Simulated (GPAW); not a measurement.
## Cl K ELNES/XANES of CdCl2 (R-3m) from DFT

Aim: the near-edge shape at the Cl K edge of CdCl2 (R-3m), and what the core hole does to it.

Method: X-ray absorption from dipole matrix elements to empty bands, plane-wave PAW LDA, in GPAW 26.7.0.

The database entry behind the starting cell has ideal inner coordinates that were not refined, so it need not match the best structure at ambient conditions.

## (1) The starting structure

It takes space group R-3m (No. 166, trigonal). Conventional cell: a = 3.850 Å, b = 3.850 Å, c = 17.460 Å, α = 90.00°, β = 90.00°, γ = 120.00°. Cd has 6 Cl at 2.66 Å nearest. Nearest to Cl lie 3 Cd at 2.66 Å. Farther neighbours and most contacts between anions are not listed.

## (2) Ground state of the crystal

The ground state comes first: it tells whether the system has a gap, which decides how the excited electron is treated.

Input file scf.py:

```python
import numpy as np
from ase import Atoms
from ase.parallel import parprint, paropen
from gpaw import GPAW, PW, FermiDirac, Mixer, MixerDif, setup_paths
from gpaw.test import gen
setup_paths.insert(0, '.')
gen('Cl', name='nch1s', xcname='LDA', corehole=(1, 0, 0), write_xml=True)
from gpaw.mpi import world
world.barrier()

atoms = Atoms('CdCl2',
    cell=[[1.925, 1.11139927, 5.82],
     [-1.925, 1.11139927, 5.82],
     [0, -2.22279854, 5.82]],
    scaled_positions=[[0, 0, 0],
     [0.75, 0.75, 0.75],
     [0.25, 0.25, 0.25]],
    pbc=True)
atoms.calc = calc = GPAW(legacy_gpaw=True, mode=PW(430), xc='LDA', setups={1: 'nch1s'},
    kpts={'size': (8, 8, 8), 'gamma': True}, occupations=FermiDirac(0.05),
    charge=0, mixer=Mixer(0.1, 5, 50), maxiter=150,
    convergence={'density': 0.0001}, txt='scf.txt')
energy = atoms.get_potential_energy() + calc.get_reference_energy()
ef = calc.get_fermi_level()
out = dict(energy=energy, fermi=ef, forces=atoms.get_forces().tolist())
parprint(f'all-electron energy {energy:.4f} eV, Fermi level {ef:.4f} eV')
ev = np.array([[calc.get_eigenvalues(k, s) for k in range(len(calc.get_ibz_k_points()))] for s in range(calc.get_number_of_spins())])
out['homo'], out['lumo'], out['counts'] = ev[ev < ef].max(), ev[ev > ef].min(), sorted(set((ev < ef).sum((0, 2)).tolist()))
out['filled'] = (ev[:, 0] < ef).sum(1).tolist()
import json
with paropen('out.json', 'w') as f:
    json.dump(out, f)
```

The run is started by

```
OMP_NUM_THREADS=1 mpirun -n 4 gpaw python scf.py
```

Numbers of over 12 decimals in the logs are rounded to 6 here.

The log of the run:

```text
Input parameters:
  convergence: {density: 0.0001}
  kpts: {gamma: True,
         size: (8, 8, 8)}
  maxiter: 150
  mixer: {backend: pulay,
          beta: 0.1,
          method: separate,
          nmaxold: 5,
          weight: 50}
  mode: {ecut: 430.0,
         name: pw}
  occupations: {fixmagmom: False,
                name: fermi-dirac,
                width: 0.05}
  setups: {1: nch1s}

Initialize ...

[... PAW data sets ...]

Reference energy: -177074.225922  # eV

Spin-paired calculation

[... convergence settings ...]
Symmetries present (total): 2
  [... symmetry matrices ...]

512 k-points: 8 x 8 x 8 Monkhorst-Pack grid + [1/16,1/16,1/16]
150 k-points in the irreducible part of the Brillouin zone
       k-points in crystal coordinates                weights
   0:     0.00000000    0.00000000    0.00000000          1/512
   1:     0.00000000    0.00000000    0.12500000          2/512
   2:     0.00000000    0.00000000    0.25000000          2/512
   3:     0.00000000    0.00000000    0.37500000          2/512
   4:     0.00000000    0.00000000    0.50000000          1/512
   5:     0.12500000   -0.12500000    0.00000000          2/512
   6:     0.12500000   -0.12500000    0.12500000          4/512
   7:     0.12500000   -0.12500000    0.25000000          4/512
   8:     0.12500000   -0.12500000    0.37500000          4/512
   9:     0.12500000   -0.12500000    0.50000000          2/512
          ...
 149:     0.50000000    0.50000000    0.50000000          1/512

Wave functions: Plane wave expansion
  Cutoff energy: 430.000 eV
  Number of coefficients (min, max): 1490, 1540
  Pulay-stress correction: 0.000000 eV/Ang^3 (de/decut=0.000000)
  Using FFTW library
  Wavefunction extrapolation:
    Improved wavefunction reuse through dual PAW basis

Occupation numbers: Fermi-Dirac:
  width: 0.0500  # eV

Eigensolver
   Davidson(niter=2)

Densities:
  Coarse grid: 30*30*30 grid
  Fine grid: 60*60*60 grid
  Total Charge: 0.000000

Density mixing:
  Method: separate
  Backend: pulay
  Linear mixing parameter: 0.1
  old densities: 5
  Width of damping distribution: 1.1
  Damping of long wavelength oscillations: 50

[... Hamiltonian set-up ...]
Number of atoms: 3
Number of atomic orbitals: 17
Number of bands in calculation: 17
Number of valence electrons: 26
Bands to converge: occupied

... initialized

Initializing position-dependent things.

Density initialized from atomic densities
Creating initial wave functions:
  17 bands from LCAO basis set

       Cl

       Cl

       Cd

Atomic positions and initial magnetic moments

Positions:
   0 Cd     0.000000    0.000000    0.000000    ( 0.0000,  0.0000,  0.0000)
   1 Cl     0.000000    0.000000   13.095000    ( 0.0000,  0.0000,  0.0000)
   2 Cl     0.000000    0.000000    4.365000    ( 0.0000,  0.0000,  0.0000)

Unit cell:
           periodic     x           y           z      points  spacing
  1. axis:    yes    1.925000    1.111399    5.820000    30     0.1092
  2. axis:    yes   -1.925000    1.111399    5.820000    30     0.1092
  3. axis:    yes    0.000000   -2.222799    5.820000    30     0.1092

  Lengths:   6.230027   6.230027   6.230027
  Angles:   35.996439  35.996439  35.996439

Effective grid spacing dv^(1/3) = 0.1404

iter:   1    -9.861386
iter:   2    -9.625247   -1.58  -1.22
iter:   3    -9.315380   -1.35  -1.31
iter:   4    -9.298956   -2.78  -1.62
iter:   5    -9.288782   -2.36  -1.75
iter:   6    -9.286018c  -4.09  -2.29
iter:   7    -9.297072c  -3.24  -2.32
iter:   8    -9.280052   -2.64  -2.10
iter:   9    -9.280185   -4.09  -3.01
iter:  10    -9.280133c  -4.54  -3.20
iter:  11    -9.280131c  -5.85  -3.71
iter:  12    -9.280130c  -7.13  -3.77
iter:  13    -9.280130c  -6.57  -3.81
iter:  14    -9.280130c  -7.86c -4.30c

Converged after 14 iterations.

Dipole moment: (0.000000, 0.000000, -0.000000) |e|*Ang

Energy contributions relative to reference atoms: (reference = -177074.225922)

Kinetic:        +16.573278
Potential:      -15.271034
External:        +0.000000
XC:             -10.643356
Entropy (-ST):   -0.000000
Local:           +0.060980
SIC:             +0.000000
--------------------------
Free energy:     -9.280130
Extrapolated:    -9.280130

Showing only first 2 kpts
 Kpt  Band  Eigenvalues  Occupancy
  0    11      0.93831    2.00000
  0    12      0.93936    2.00000
  0    13      4.23470    0.00000
  0    14      6.96312    0.00000

  1    11      0.89926    2.00000
  1    12      0.99331    2.00000
  1    13      4.78624    0.00000
  1    14      7.47662    0.00000

Fermi level: 2.52820

Gap: 3.071 eV
Transition (v -> c):
  (s=0, k=145, n=12, [0.50, 0.50, 0.00]) -> (s=0, k=0, n=13, [0.00, 0.00, 0.00])
Direct/indirect transitions are different
Direct gap: 3.295 eV
Transition at: (s=0, k=0, n=12, [0.00, 0.00, 0.00])

Forces in eV/Ang:
  0 Cd    0.00000   -0.00000    0.00000
  1 Cl    0.00000   -0.00000   -0.48851
  2 Cl    0.00000    0.00000    0.48851
Scalar-relativistic atomic LDA calculation for Cl (Chlorine, Z=17)
Core hole in 1s state (1s occupation: 2.0)
450 radial gridpoints.
|------------------------------------------------|
|------------------------------------------------|
[... the atom generator's iteration count ...]

Energy contributions:
-------------------------
Kinetic:     +461.711596
XC:           -26.712365
Potential:   -895.068763
-------------------------
Total:       -460.069532

state      eigenvalue         ekin         rmax
-----------------------------------------------
1s^2.0 :  -100.742161   137.761138        0.060
2s^2.0 :    -9.249220    21.499282        0.363
2p^6.0 :    -7.042117    20.643037        0.301
3s^2.0 :    -0.760282     3.449200        1.278
3p^5.0 :    -0.319739     2.486826        1.424
-----------------------------------------------
(units: Bohr and Hartree)

Generating PAW setup
Kinetic energy of the core from tauc = 443.785911
Cutoffs:
rc(s)=1.500
rc(p)=1.500
rc(d)=1.500
rc(vbar)=1.350
rc(comp)=1.500
rc(nct)=1.500

Kinetic energy of the core states: 442.379064
Charge: 0.0
Core electrons: 10.0
Valence electrons: 7.0
Pseudo-core charge: 0.174518
Shape function alpha=4.444
Pseudo-electron charge 7.502891
state    eigenvalue         norm
--------------------------------
3s(2) :    -0.760282     1.143215
*s    :     0.239718
3p(5) :    -0.319739     1.008389
*p    :     0.680261
*d    :     0.000000
--------------------------------

Diagonalizing with gridspacing h=0.050

state   all-electron     PAW
-------------------------------
3s:      -0.760282    -0.760987
3p:      -0.319739    -0.320416
*d:                    0.046341
*f:                    0.076040
-------------------------------
all-electron energy -177083.5061 eV, Fermi level 2.5282 eV
```

Run time: 30 s. Hardware: 4 MPI ranks of Arm Neoverse V2, shared host; peak memory 0.22 GiB.

The mesh shows a gap of 3.07 eV, so the hole is first treated in a charged cell, without the excited electron.

## (3) Spectrum without a core hole, Cl atom 2

Without a hole the spectrum is the empty density of states of the right symmetry on the absorber, weighted by matrix elements. It needs only the small cell and serves as the baseline. The data set with a hole of occupation 0 only carries the core orbital.

The absorber has 3 Cd at 2.66 Å (pyramidal, site symmetry 3m).

Input file xas.py:

```python
import numpy as np
from ase import Atoms
from ase.parallel import parprint, paropen
from gpaw import GPAW, PW, FermiDirac, Mixer, MixerDif, setup_paths
from gpaw.test import gen
setup_paths.insert(0, '.')
gen('Cl', name='nch1s', xcname='LDA', corehole=(1, 0, 0), write_xml=True)
from gpaw.mpi import world
world.barrier()

atoms = Atoms('CdCl2',
    cell=[[1.925, 1.11139927, 5.82],
     [-1.925, 1.11139927, 5.82],
     [0, -2.22279854, 5.82]],
    scaled_positions=[[0, 0, 0],
     [0.75, 0.75, 0.75],
     [0.25, 0.25, 0.25]],
    pbc=True)
atoms.calc = calc = GPAW(legacy_gpaw=True, mode=PW(430), xc='LDA', setups={1: 'nch1s'},
    kpts={'size': (8, 8, 8), 'gamma': True}, occupations=FermiDirac(0.02),
    charge=0, mixer=Mixer(0.1, 5, 50), maxiter=150,
    convergence={'density': 0.0001}, txt='scf.txt')
energy = atoms.get_potential_energy() + calc.get_reference_energy()
ef = calc.get_fermi_level()
out = dict(energy=energy, fermi=ef, forces=atoms.get_forces().tolist())
parprint(f'all-electron energy {energy:.4f} eV, Fermi level {ef:.4f} eV')
ev = np.array([[calc.get_eigenvalues(k, s) for k in range(len(calc.get_ibz_k_points()))] for s in range(calc.get_number_of_spins())])
out['homo'], out['lumo'], out['counts'] = ev[ev < ef].max(), ev[ev > ef].min(), sorted(set((ev < ef).sum((0, 2)).tolist()))
out['filled'] = (ev[:, 0] < ef).sum(1).tolist()

from ase.units import Ha
from gpaw.xas import dipole_matrix_elements
nb = int(calc.get_number_of_electrons() / 2) + 48
top, nb = nb, nb + 8 + nb // 12
nscf = calc.fixed_density(kpts={'size': (7, 7, 7), 'gamma': True}, nbands=nb,
    convergence={'bands': top, 'eigenstates': 1e-5}, maxiter=60, txt='nscf.txt')
cell = atoms.cell.array
ops = [cell.T @ U.T @ np.linalg.inv(cell.T) for U in nscf.wfs.kd.symmetry.op_scc]
filled = [13]  # bands filled in the ground state, by spin
E = np.arange(-25, 34, 0.1)
fwhm = np.interp(E, [4, 25], [0.9, 3.5])
Y, X, zero, highest = 0, 0, 1e9, 1e9
for spin in range(nscf.get_number_of_spins()):
    wfs = nscf.wfs
    A = dipole_matrix_elements(wfs.setups[1])
    eps = np.zeros((wfs.kd.nibzkpts, nb))
    d = np.zeros((3, A.shape[1], wfs.kd.nibzkpts, nb), complex)
    for kpt in wfs.kpt_u:
        if kpt.s == spin and 1 in kpt.P_ani:
            eps[kpt.k] = kpt.eps_n * Ha
            d[:, :, kpt.k] = (kpt.weight * wfs.nspins / 2) ** 0.5 * np.inner(A, kpt.P_ani[1])
    world.sum(eps)
    world.sum(d)
    T = np.einsum('amkn,bmkn->abkn', d, d.conj()).real
    T = sum(np.einsum('ai,ijkn,bj->abkn', R, T, R) for R in ops) / len(ops)
    empty = np.ones_like(eps, bool) & (np.arange(nb) >= filled[spin])
    zero, highest = min(zero, eps[empty].min()), min(highest, eps[:, top - 1].min())
    lines = [(eps, T, empty)] if spin == 0 else lines + [(eps, T, empty)]
for eps, T, empty in lines:
    f = np.einsum('aakn->akn', T).reshape(3, -1)
    x = eps.ravel() - zero
    w = np.interp(x, E, fwhm) / 2.35482
    g = np.exp(-0.5 * ((E[:, None] - x) / w) ** 2) / (w * (2 * np.pi) ** 0.5)
    Y = Y + (f * empty.ravel()) @ g.T
    X = X + (f * ~empty.ravel()) @ g.T
out.update(E=E.round(2).tolist(), xas=Y.tolist(), xes=X.tolist(), zero=zero, valid=highest - zero, nk=len(eps), nb=nb)
for i in range(0, len(E), 10):
    parprint(f'{E[i]:7.2f}', *(f'{v:10.3e}' for v in Y[:, i]))
import json
with paropen('out.json', 'w') as f:
    json.dump(out, f)
```

The run is started by

```
OMP_NUM_THREADS=1 mpirun -n 4 gpaw python xas.py
```

The log of the run:

```text
Input parameters:
  convergence: {density: 0.0001}
  kpts: {gamma: True,
         size: (8, 8, 8)}
  maxiter: 150
  mixer: {backend: pulay,
          beta: 0.1,
          method: separate,
          nmaxold: 5,
          weight: 50}
  mode: {ecut: 430.0,
         name: pw}
  occupations: {fixmagmom: False,
                name: fermi-dirac,
                width: 0.02}
  setups: {1: nch1s}

Initialize ...

[...]
*p    :     0.680261
*d    :     0.000000
--------------------------------

Diagonalizing with gridspacing h=0.050

state   all-electron     PAW
-------------------------------
3s:      -0.760282    -0.760987
3p:      -0.319739    -0.320416
*d:                    0.046341
*f:                    0.076040
-------------------------------
all-electron energy -177083.5061 eV, Fermi level 2.5282 eV
[...]
32.00  2.243e-06  2.243e-06  2.620e-06
  33.00  2.185e-06  2.185e-06  2.486e-06
[key lines of the parts left out:]
Converged after 14 iterations.
Dipole moment: (0.000000, 0.000000, -0.000000) |e|*Ang
Free energy:     -9.280130
Fermi level: 2.52820
```

Wall time 88 s (4 MPI ranks); peak memory 0.36 GiB; 5.9 min of CPU time.

The Cl K spectrum, Cl atom 2, no core hole (energy from the lowest empty level; intensity scaled to a mean of 1 over the first 20 eV; polarised curves are means over the symmetry-equivalent atoms):

| E (eV) | isotropic | ε ⊥ c | ε ∥ c |
| --- | --- | --- | --- |
| -2.0 | 0.00 | 0.00 | 0.00 |
| -1.5 | 0.00 | 0.00 | 0.00 |
| -1.0 | 0.00 | 0.00 | 0.00 |
| -0.5 | 0.00 | 0.00 | 0.01 |
| 0.0 | 0.04 | 0.02 | 0.09 |
| 0.5 | 0.27 | 0.21 | 0.41 |
| 1.0 | 1.28 | 1.26 | 1.32 |
| 1.5 | 2.69 | 3.03 | 2.00 |
| 2.0 | 1.62 | 1.99 | 0.88 |
| 2.5 | 0.26 | 0.33 | 0.12 |
| 3.0 | 0.13 | 0.10 | 0.18 |
| 3.5 | 0.40 | 0.31 | 0.58 |
| 4.0 | 0.73 | 0.59 | 1.01 |
| 4.5 | 0.93 | 0.85 | 1.09 |
| 5.0 | 1.18 | 1.31 | 0.92 |
| 5.5 | 1.65 | 2.03 | 0.90 |
| 6.0 | 2.04 | 2.52 | 1.08 |
| 6.5 | 2.10 | 2.43 | 1.44 |
| 7.0 | 2.02 | 2.01 | 2.03 |
| 7.5 | 1.73 | 1.45 | 2.30 |
| 8.0 | 1.23 | 0.92 | 1.87 |
| 8.5 | 0.88 | 0.68 | 1.28 |
| 9.0 | 0.73 | 0.62 | 0.95 |
| 9.5 | 0.62 | 0.55 | 0.77 |
| 10.0 | 0.55 | 0.50 | 0.66 |
| 10.5 | 0.55 | 0.50 | 0.67 |
| 11.0 | 0.60 | 0.53 | 0.73 |
| 11.5 | 0.61 | 0.54 | 0.75 |
| 12.0 | 0.59 | 0.53 | 0.70 |
| 12.5 | 0.56 | 0.53 | 0.62 |
| 13.0 | 0.56 | 0.56 | 0.58 |
| 13.5 | 0.60 | 0.62 | 0.56 |
| 14.0 | 0.66 | 0.71 | 0.57 |
| 14.5 | 0.74 | 0.81 | 0.60 |
| 15.0 | 0.84 | 0.92 | 0.67 |
| 15.5 | 0.94 | 1.03 | 0.77 |
| 16.0 | 1.05 | 1.13 | 0.89 |
| 16.5 | 1.14 | 1.20 | 1.03 |
| 17.0 | 1.20 | 1.23 | 1.15 |
| 17.5 | 1.22 | 1.22 | 1.23 |
| 18.0 | 1.20 | 1.17 | 1.26 |
| 18.5 | 1.15 | 1.10 | 1.23 |
| 19.0 | 1.09 | 1.04 | 1.17 |
| 19.5 | 1.02 | 0.99 | 1.08 |
| 20.0 | 0.97 | 0.95 | 1.00 |
| 20.5 | 0.94 | 0.93 | 0.95 |
| 21.0 | 0.92 | 0.91 | 0.94 |
| 21.5 | 0.93 | 0.91 | 0.96 |
| 22.0 | 0.93 | 0.91 | 0.98 |
| 22.5 | 0.93 | 0.90 | 1.00 |
| 23.0 | 0.91 | 0.88 | 0.99 |
| 23.5 | 0.90 | 0.86 | 0.97 |
| 24.0 | 0.88 | 0.86 | 0.94 |
| 24.5 | 0.88 | 0.87 | 0.90 |
| 25.0 | 0.90 | 0.91 | 0.88 |
| 25.5 | 0.93 | 0.96 | 0.87 |
| 26.0 | 0.97 | 1.02 | 0.88 |
| 26.5 | 1.02 | 1.08 | 0.90 |
| 27.0 | 1.07 | 1.14 | 0.92 |
| 27.5 | 1.11 | 1.20 | 0.94 |
| 28.0 | 1.15 | 1.24 | 0.97 |
| 28.5 | 1.18 | 1.27 | 1.00 |
| 29.0 | 1.20 | 1.28 | 1.04 |
| 29.5 | 1.20 | 1.26 | 1.08 |
| 30.0 | 1.19 | 1.22 | 1.13 |
| 30.5 | 1.18 | 1.17 | 1.18 |
| 31.0 | 1.16 | 1.12 | 1.22 |
| 31.5 | 1.13 | 1.08 | 1.23 |
| 32.0 | 1.11 | 1.05 | 1.23 |

Main maxima below 24 eV (height): 1.6 eV (2.70), 6.4 eV (2.11), 11.4 eV (0.61) and 17.4 eV (1.22). A K edge sees empty p states on the absorber.

The same matrix elements for filled bands give the Cl K emission of Cl atom 2 (ground-state approximation; energy from the lowest empty level, largest value 1):

| E (eV) | emission |
| --- | --- |
| -24.00 | 0.00 |
| -23.25 | 0.00 |
| -22.50 | 0.00 |
| -21.75 | 0.00 |
| -21.00 | 0.00 |
| -20.25 | 0.00 |
| -19.50 | 0.00 |
| -18.75 | 0.00 |
| -18.00 | 0.00 |
| -17.25 | 0.00 |
| -16.50 | 0.00 |
| -15.75 | 0.00 |
| -15.00 | 0.00 |
| -14.25 | 0.00 |
| -13.50 | 0.00 |
| -12.75 | 0.00 |
| -12.00 | 0.00 |
| -11.25 | 0.00 |
| -10.50 | 0.00 |
| -9.75 | 0.04 |
| -9.00 | 0.04 |
| -8.25 | 0.00 |
| -7.50 | 0.01 |
| -6.75 | 0.15 |
| -6.00 | 0.31 |
| -5.25 | 0.45 |
| -4.50 | 0.74 |
| -3.75 | 0.95 |
| -3.00 | 0.58 |
| -2.25 | 0.02 |
| -1.50 | 0.00 |
| -0.75 | 0.00 |
| 0.00 | 0.00 |
| 0.75 | 0.00 |
| 1.50 | 0.00 |
| 2.25 | 0.00 |
| 3.00 | 0.00 |

Emission maxima: -9.4 eV (0.06) and -3.6 eV (1.00).

## (4) Supercell without a hole, the energy reference

The photon energy needs a difference of total energies, so the cell and mesh of the coming hole run are first run without a hole.

scf.py: that of step 2 with these lines changed.

```diff
@@ -10,12 +10,21 @@
 
-atoms = Atoms('CdCl2',
-    cell=[[1.925, 1.11139927, 5.82],
-     [-1.925, 1.11139927, 5.82],
-     [0, -2.22279854, 5.82]],
+atoms = Atoms('Cd4Cl8',
+    cell=[[3.85, -2.22279854, 5.82],
+     [-3.85, -2.22279854, 5.82],
+     [0, -4.44559707, -5.82]],
     scaled_positions=[[0, 0, 0],
+     [0.5, 0.5, 0],
+     [0, 0.5, 0.5],
+     [0.5, 0, 0.5],
+     [0.75, 0.75, 0.25],
+     [0.25, 0.25, 0.25],
+     [0.75, 0.25, 0.75],
+     [0.25, 0.75, 0.75],
+     [0.25, 0.25, 0.75],
      [0.75, 0.75, 0.75],
-     [0.25, 0.25, 0.25]],
+     [0.25, 0.75, 0.25],
+     [0.75, 0.25, 0.25]],
     pbc=True)
-atoms.calc = calc = GPAW(legacy_gpaw=True, mode=PW(430), xc='LDA', setups={1: 'nch1s'},
-    kpts={'size': (8, 8, 8), 'gamma': True}, occupations=FermiDirac(0.05),
+atoms.calc = calc = GPAW(legacy_gpaw=True, mode=PW(430), xc='LDA', setups={4: 'nch1s'},
+    kpts={'size': (3, 3, 3), 'gamma': True}, occupations=FermiDirac(0.02),
     charge=0, mixer=Mixer(0.1, 5, 50), maxiter=150,
```

The run is started by

```
OMP_NUM_THREADS=1 mpirun -n 4 gpaw python scf.py
```

The log of the run:

```text
Input parameters:
  convergence: {density: 0.0001}
  kpts: {gamma: True,
         size: (3, 3, 3)}
  maxiter: 150
  mixer: {backend: pulay,
          beta: 0.1,
          method: separate,
          nmaxold: 5,
          weight: 50}
  mode: {ecut: 430.0,
         name: pw}
  occupations: {fixmagmom: False,
                name: fermi-dirac,
                width: 0.02}
  setups: {4: nch1s}

Initialize ...

[...]
3s(2) :    -0.760282     1.143215
*s    :     0.239718
3p(5) :    -0.319739     1.008389
*p    :     0.680261
*d    :     0.000000
--------------------------------

Diagonalizing with gridspacing h=0.050

state   all-electron     PAW
-------------------------------
3s:      -0.760282    -0.760987
3p:      -0.319739    -0.320416
*d:                    0.046341
*f:                    0.076040
-------------------------------
all-electron energy -708334.0224 eV, Fermi level 2.5264 eV
[key lines of the parts left out:]
Converged after 17 iterations.
Dipole moment: (0.000000, 0.000000, 0.000000) |e|*Ang
Free energy:    -37.118753
Fermi level: 2.52643
```

Elapsed: 30 s, on 4 MPI ranks; peak memory 0.25 GiB.

Reference energy: -708334.022 eV with the cores included.

[end of part 1 of 3]

[Banner, clock and machine lines of the logs are left out without a mark of their own.]

[Logs are printed without paths, hosts, clocks, repeated set-up lines and the standing remarks that a program may print on its own settings, such as how far it seeks lower states.]

[Hosts, paths, dates, database ids (printed as entryN), source tags and the programs' standing remarks are cut or masked in the printed files.]

[Lists of maxima count a maximum above −3 eV only where it reaches 4 % of the highest in the window and stands out from its surroundings by 2 % of it (1.5 % where it reaches 55 %); shoulders and weaker maxima are passed over, and of the rest the first, up to two pre-edge ones and the few strongest are named.]
